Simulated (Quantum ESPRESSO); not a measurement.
# Bands by layer and vacuum level of bilayer T-SnBr2, part 5 of 8

How far below the vacuum do the levels of bilayer T-SnBr2 lie, and where along the normal do they sit?

Quantum ESPRESSO 7.5; DFT, PBEsol, plane waves, ultrasoft GBRV pseudopotentials, scalar-relativistic (the session's first sound run).

So far. Step 2 (The crystal that the slab is cut from): At this level the gap is 1.83 eV on the k-mesh of the self-consistent run, which can miss the band edges.

**7. With spin–orbit coupling: self-consistent run**

This step: DFT, PBEsol, plane waves, norm-conserving PseudoDojo pseudopotentials, with spin-orbit coupling (Quantum ESPRESSO 7.5).

Spin–orbit coupling splits and shifts levels of heavy atoms, so the bands are solved again with spinors.

The input, scf.in:

```
&control
  calculation = 'scf'
  prefix = 'pes'
  outdir = './tmp'
  pseudo_dir = './pp'
  tprnfor = .true.
/
&system
  ibrav = 0
  nat = 6
  ntyp = 2
  ecutwfc = 72.0
  ecutrho = 288.0
  occupations = 'smearing'
  nbnd = 80
  smearing = 'fd'
  degauss = 0.00147
  noncolin = .true.
  lspinorb = .true.
/
&electrons
  conv_thr = 3.6e-08
  mixing_beta = 0.3
  electron_maxstep = 120
  mixing_mode = 'local-TF'
/
ATOMIC_SPECIES
Br 79.9040 Br.upf
Sn 118.7100 Sn.upf
CELL_PARAMETERS angstrom
 4.329809940 0.000000000 0.000000000
 -2.164904970 3.749723650 0.000000000
 0.000000000 0.000000000 24.905508420
ATOMIC_POSITIONS crystal
Br 0.333333330 0.666666670 0.685465140
Sn 0.000000000 0.000000000 0.620422390
Br 0.666666670 0.333333330 0.555579300
Br 0.333333330 0.666666670 0.444420700
Sn 0.000000000 0.000000000 0.379577610
Br 0.666666670 0.333333330 0.314534860
K_POINTS automatic
6 6 1 0 0 0
```

The run is started by

```bash
$ OMP_NUM_THREADS=1 mpirun -n 4 pw.x -nk 4 -in scf.in > scf.out
```

Log:

```text
[banner, memory and clock lines left out]
Program PWSCF v.7.5 starts

          URL

     Message from routine setup:
     using ibrav=0 with symmetry is DISCOURAGED, use correct ibrav instead

     G-vector sticks info

     bravais-lattice index     =            0
     lattice parameter (alat)  =       8.1822  a.u.
     unit-cell volume          =    2728.7271 (a.u.)^3
     number of atoms/cell      =            6
     number of atomic types    =            2
     number of electrons       =        56.00
     number of Kohn-Sham states=           80
     kinetic-energy cutoff     =      72.0000  Ry
     charge density cutoff     =     288.0000  Ry
     scf convergence threshold =      3.6E-08
     mixing beta               =       0.3000
     number of iterations used =            8  local-TF  mixing
     Exchange-correlation= PBESOL
                           (   1   4  10   8   0   0   0)
     Non magnetic calculation with spin-orbit

     celldm(1)=   8.182155  celldm(2)=   0.000000  celldm(3)=   0.000000
     celldm(4)=   0.000000  celldm(5)=   0.000000  celldm(6)=   0.000000

     crystal axes: (cart. coord. in units of alat)
               a(1) = (   1.000000   0.000000   0.000000 )
               a(2) = (  -0.500000   0.866025   0.000000 )
               a(3) = (   0.000000   0.000000   5.752102 )

     reciprocal axes: (cart. coord. in units 2 pi/alat)
               b(1) = (  1.000000  0.577351 -0.000000 )
               b(2) = (  0.000000  1.154701  0.000000 )
               b(3) = (  0.000000 -0.000000  0.173849 )

     PseudoPot. # 1 for Br read from file:
     ./pp/Br.upf
     Pseudo is Norm-conserving + core correction, Zval =  7.0
     Generated using ONCVPSP code by D. R. Hamann
     Using radial grid of 1110 points, 10 beta functions with:
                l(1) =   0
                l(2) =   0
                l(3) =   1
                l(4) =   1
                l(5) =   1
                l(6) =   1
                l(7) =   2
                l(8) =   2
                l(9) =   2
               l(10) =   2

     PseudoPot. # 2 for Sn read from file:
     ./pp/Sn.upf
     Pseudo is Norm-conserving + core correction, Zval = 14.0
     Generated using ONCVPSP code by D. R. Hamann
     Using radial grid of 1648 points, 10 beta functions with:
                l(1) =   0
                l(2) =   0
                l(3) =   1
                l(4) =   1
                l(5) =   1
                l(6) =   1
                l(7) =   2
                l(8) =   2
                l(9) =   2
               l(10) =   2

     atomic species   valence    mass     pseudopotential
     Br                7.00    79.90400     Br( 1.00)
     Sn               14.00   118.71000     Sn( 1.00)

     12 Sym. Ops., with inversion, found

   Cartesian axes

     site n.     atom                  positions (alat units)
         1        Br     tau(   1) = (  -0.0000000   0.5773500   3.9428654  )
         2        Sn     tau(   2) = (   0.0000000   0.0000000   3.5687329  )
         3        Br     tau(   3) = (   0.5000000   0.2886750   3.1957488  )
         4        Br     tau(   4) = (  -0.0000000   0.5773500   2.5563532  )
         5        Sn     tau(   5) = (   0.0000000   0.0000000   2.1833691  )
         6        Br     tau(   6) = (   0.5000000   0.2886750   1.8092366  )

     number of k points=     7  Fermi-Dirac smearing, width (Ry)=  0.0015
                       cart. coord. in units 2pi/alat
        k(    1) = (   0.0000000   0.0000000   0.0000000), wk =   0.0277778
        k(    2) = (   0.0000000   0.1924502   0.0000000), wk =   0.1666667
        k(    3) = (   0.0000000   0.3849004   0.0000000), wk =   0.1666667
        k(    4) = (   0.0000000  -0.5773505   0.0000000), wk =   0.0833333
        k(    5) = (   0.1666667   0.2886753   0.0000000), wk =   0.1666667
        k(    6) = (   0.1666667   0.4811254   0.0000000), wk =   0.3333333
        k(    7) = (   0.3333333   0.5773505   0.0000000), wk =   0.0555556

     Dense  grid:   225159 G-vectors     FFT dimensions: (  45,  45, 256)

     Initial potential from superposition of free atoms

     starting charge      55.9971, renormalised to      56.0000

     negative rho (up, down):  3.924E-05 0.000E+00
     Starting wfcs are   68 randomized atomic wfcs +   12 random wfcs

     per-process dynamical memory:   514.8 Mb

     Self-consistent Calculation

     iteration #  1     ecut=    72.00 Ry     beta= 0.30
     Davidson diagonalization with overlap
     ethr =  1.00E-02,  avg # of iterations =  9.7

     Threshold (ethr) on eigenvalues was too large:
     Diagonalizing with lowered threshold

     Davidson diagonalization with overlap
     ethr =  2.47E-04,  avg # of iterations =  8.3

     negative rho (up, down):  5.617E-06 0.000E+00

     total energy              =    -440.44879973 Ry
     estimated scf accuracy    <       0.13554058 Ry

     iteration #  2     ecut=    72.00 Ry     beta= 0.30
     Davidson diagonalization with overlap
     ethr =  2.42E-04,  avg # of iterations =  1.0

     negative rho (up, down):  1.506E-06 0.000E+00

     total energy              =    -440.41498772 Ry
     estimated scf accuracy    <       0.08032667 Ry

     iteration #  3     ecut=    72.00 Ry     beta= 0.30
     Davidson diagonalization with overlap
     ethr =  1.43E-04,  avg # of iterations =  2.9

     negative rho (up, down):  8.819E-04 0.000E+00

     total energy              =    -440.42796126 Ry
     estimated scf accuracy    <       0.00266656 Ry

     iteration #  4     ecut=    72.00 Ry     beta= 0.30
     Davidson diagonalization with overlap
     ethr =  4.76E-06,  avg # of iterations = 10.3

     negative rho (up, down):  1.529E-03 0.000E+00

     total energy              =    -440.42802739 Ry
     estimated scf accuracy    <       0.00054515 Ry

     iteration #  5     ecut=    72.00 Ry     beta= 0.30
     Davidson diagonalization with overlap
     ethr =  9.73E-07,  avg # of iterations =  5.4

     negative rho (up, down):  1.829E-03 0.000E+00

     total energy              =    -440.42812197 Ry
     estimated scf accuracy    <       0.00008439 Ry

     iteration #  6     ecut=    72.00 Ry     beta= 0.30
     Davidson diagonalization with overlap
     ethr =  1.51E-07,  avg # of iterations =  2.7

     negative rho (up, down):  1.897E-03 0.000E+00

     total energy              =    -440.42811559 Ry
     estimated scf accuracy    <       0.00006913 Ry

     iteration #  7     ecut=    72.00 Ry     beta= 0.30
     Davidson diagonalization with overlap
     ethr =  1.23E-07,  avg # of iterations =  2.0

     negative rho (up, down):  8.904E-04 0.000E+00

     total energy              =    -440.42810605 Ry
     estimated scf accuracy    <       0.00001486 Ry

     iteration #  8     ecut=    72.00 Ry     beta= 0.30
     Davidson diagonalization with overlap
     ethr =  2.65E-08,  avg # of iterations =  6.7

     negative rho (up, down):  7.030E-04 0.000E+00

     total energy              =    -440.42810455 Ry
     estimated scf accuracy    <       0.00000502 Ry

     iteration #  9     ecut=    72.00 Ry     beta= 0.30
     Davidson diagonalization with overlap
     ethr =  8.97E-09,  avg # of iterations =  1.1

     negative rho (up, down):  9.692E-05 0.000E+00

     total energy              =    -440.42809919 Ry
     estimated scf accuracy    <       0.00000186 Ry

     iteration # 10     ecut=    72.00 Ry     beta= 0.30
     Davidson diagonalization with overlap
     ethr =  3.32E-09,  avg # of iterations =  9.0

     negative rho (up, down):  5.541E-05 0.000E+00

     total energy              =    -440.42809901 Ry
     estimated scf accuracy    <       0.00000146 Ry

     iteration # 11     ecut=    72.00 Ry     beta= 0.30
     Davidson diagonalization with overlap
     ethr =  2.60E-09,  avg # of iterations =  2.0

     negative rho (up, down):  1.202E-05 0.000E+00

     total energy              =    -440.42809962 Ry
     estimated scf accuracy    <       0.00000006 Ry

     iteration # 12     ecut=    72.00 Ry     beta= 0.30
     Davidson diagonalization with overlap
     ethr =  1.10E-10,  avg # of iterations =  4.7

     total energy              =    -440.42809954 Ry
     estimated scf accuracy    <       0.00000008 Ry

     iteration # 13     ecut=    72.00 Ry     beta= 0.30
     Davidson diagonalization with overlap
     ethr =  1.10E-10,  avg # of iterations =  2.0

     End of self-consistent calculation

          k = 0.0000 0.0000 0.0000 ( 28075 PWs)   bands (ev):

   -22.5253 -22.5253 -22.5253 -22.5253 -22.5163 -22.5163 -22.5163 -22.5163
   -21.4870 -21.4870 -21.4870 -21.4870 -21.4801 -21.4801 -21.4801 -21.4801
   -21.4749 -21.4749 -21.4749 -21.4749 -15.7785 -15.7785 -15.6361 -15.6361
   -15.3641 -15.3641 -15.2394 -15.2394  -7.3139  -7.3139  -7.1925  -7.1925
    -3.6504  -3.6504  -3.3987  -3.3987  -3.2794  -3.2794  -3.1854  -3.1854
    -3.1641  -3.1641  -3.0919  -3.0919  -2.9506  -2.9506  -2.8910  -2.8910
    -2.8082  -2.8082  -2.6943  -2.6943  -2.1699  -2.1699  -1.5286  -1.5286
     0.5169   0.5169   0.6893   0.6893   1.9437   1.9437   2.0797   2.0797
     2.3393   2.3393   2.4833   2.4833   4.5598   4.5598   4.6530   4.6530
     5.4848   5.4848   6.1812   6.1812   6.3380   6.3380   6.6744   6.6751

          k = 0.0000 0.1925 0.0000 ( 28107 PWs)   bands (ev):

   -22.5258 -22.5258 -22.5258 -22.5258 -22.5160 -22.5160 -22.5160 -22.5160
   -21.4873 -21.4873 -21.4872 -21.4872 -21.4818 -21.4818 -21.4817 -21.4817
   -21.4735 -21.4735 -21.4735 -21.4735 -15.6961 -15.6961 -15.5652 -15.5652
   -15.3188 -15.3188 -15.2099 -15.2099  -7.3701  -7.3701  -7.3177  -7.3177
    -4.1856  -4.1856  -3.8926  -3.8926  -3.7144  -3.7144  -3.5903  -3.5903
    -3.4307  -3.4307  -3.2799  -3.2799  -3.1119  -3.1119  -2.9571  -2.9571
[...]
k = 0.0000 0.3849 0.0000 ( 28173 PWs)   bands (ev):

[...]
k = 0.0000-0.5774 0.0000 ( 28192 PWs)   bands (ev):

[...]
k = 0.1667 0.2887 0.0000 ( 28135 PWs)   bands (ev):

[...]
k = 0.1667 0.4811 0.0000 ( 28162 PWs)   bands (ev):

[...]
k = 0.3333 0.5774 0.0000 ( 28239 PWs)   bands (ev):

[...]
-21.4697 -21.4697 -21.4696 -21.4696 -15.2629 -15.2629 -15.2612 -15.2612
   -15.2093 -15.2093 -15.2076 -15.2076  -7.7703  -7.7703  -7.7175  -7.7175
    -4.9735  -4.9735  -4.8919  -4.8919  -4.6626  -4.6626  -4.5630  -4.5630
    -4.4704  -4.4704  -4.1960  -4.1960  -3.3125  -3.3125  -3.2353  -3.2353
    -2.8514  -2.8514  -2.7394  -2.7394  -1.5110  -1.5110  -1.1577  -1.1577
     2.3445   2.3445   2.6127   2.6127   2.7574   2.7574   3.0155   3.0155
     3.1246   3.1246   3.2856   3.2856   5.6175   5.6175   6.2944   6.2944
     6.3095   6.3096   6.4626   6.4627   6.6465   6.6466   6.6637   6.6638

     the Fermi energy is    -0.2097 ev

!    total energy              =    -440.42809946 Ry
     estimated scf accuracy    <          8.0E-10 Ry
     smearing contrib. (-TS)   =       0.00000000 Ry
     internal energy E=F+TS    =    -440.42809946 Ry

     The total energy is F=E-TS. E is the sum of the following terms:
     one-electron contribution =   -1775.83529793 Ry
     hartree contribution      =     902.80812774 Ry
     xc contribution           =    -128.15101279 Ry
     ewald contribution        =     560.75008352 Ry

     convergence has been achieved in  13 iterations

     Forces acting on atoms (cartesian axes, Ry/au):

     atom    1 type  1   force =     0.00000000    0.00000000    0.00234357
     atom    2 type  2   force =     0.00000000    0.00000000    0.00151040
     atom    3 type  1   force =     0.00000000   -0.00000000   -0.00008421
     atom    4 type  1   force =     0.00000000    0.00000000    0.00008421
     atom    5 type  2   force =     0.00000000   -0.00000000   -0.00151040
     atom    6 type  1   force =     0.00000000   -0.00000000   -0.00234357

     Total force =     0.003945     Total SCF correction =     0.000060

     XML data file, charge density, pseudopotentials, collected wavefunctions

                                        0.00s GPU  (     189 calls)
```

Wall time 3.3 min (4 MPI ranks of AMD EPYC 9R14 (Zen 4), shared host); 13 min of CPU time.

This step gave:

| Item | Value |
| --- | --- |
| free energy | -5992.3296 eV |
| Fermi energy | -0.2097 eV |
| gap on the k-mesh | 1.675 eV |

**8. With spin–orbit coupling: planar potential**

pp.x writes the bare plus Hartree potential and average.x takes its planar mean, whose flat part in the vacuum is the vacuum level.

The input, pp.in:

```
&inputpp
  prefix = 'pes'
  outdir = './tmp'
  filplot = 'v.dat'
  plot_num = 11
/
```

The input, average.in:

```
1
v.dat
1.0
400
3
3.779
```

The run is started by

```bash
$ OMP_NUM_THREADS=1 pp.x -in pp.in > pp.out
$ OMP_NUM_THREADS=1 average.x < average.in > average.out
```

Log:

```text
[banner, memory and clock lines left out]
Program POST-PROC v.7.5 starts

          URL

     ./tmp/pes.save/

     IMPORTANT: XC functional enforced from input :
     Exchange-correlation= PBESOL
                           (   1   4  10   8   0   0   0)
     Any further DFT definition will be discarded
     Please, verify this is what you really want

     G-vector sticks info

     Calling punch_plot, plot_num =  11
     Writing data to file  v.dat
     Message from routine chdens:
     namelist plot not found or invalid, exiting
```

It took 2.9 s on 1 MPI rank.

This step gave:

| Property | Result |
| --- | --- |
| ionisation potential, upper face | 6.153 eV |
| upper vacuum level less the lowest empty level (Kohn–Sham affinity) | 4.478 eV |
| ionisation potential, lower face | 6.153 eV |

The planar mean, electrostatic potential oscillates, so the rows of the table below give means over windows of 1.93 Å about each position, cut where the curve ends. Its maxima inside the range that stand out by 2 % of the span (Å: eV): 8.6: -1.33, 10.3: -1.39, 12.5: 5.30, 14.6: -1.39, 16.3: -1.33. Its minima: 7.8: -6.70, 9.5: -7.57, 11.0: -6.75, 13.9: -6.75, 15.4: -7.57, 17.1: -6.70.

From the valence-band maximum. Table of planar mean, electrostatic potential by z; means over each step:

```tsv
z (Å)	planar mean, electrostatic potential (eV)
0.96	6.15
2.90	6.15
4.83	6.14
6.76	3.07
8.69	-4.74
10.62	-3.99
12.55	3.17
14.48	-4.52
16.41	-4.52
18.34	4.14
20.27	6.15
22.20	6.15
24.13	6.15
```

[end of part 5 of 8]

[Logs are printed without paths, hosts, clocks, repeated set-up lines and the standing remarks that a program may print on its own settings, such as how far it seeks lower states.]

[Hosts, paths, dates, database ids (printed as entryN), source tags and the programs' standing remarks are cut or masked in the printed files.]

[Maps of the electrostatic potential energy from the unnamed code leave out the sawtooth potential of an applied field or a dipole correction, so their vacuum need not be flat; work functions include it.]
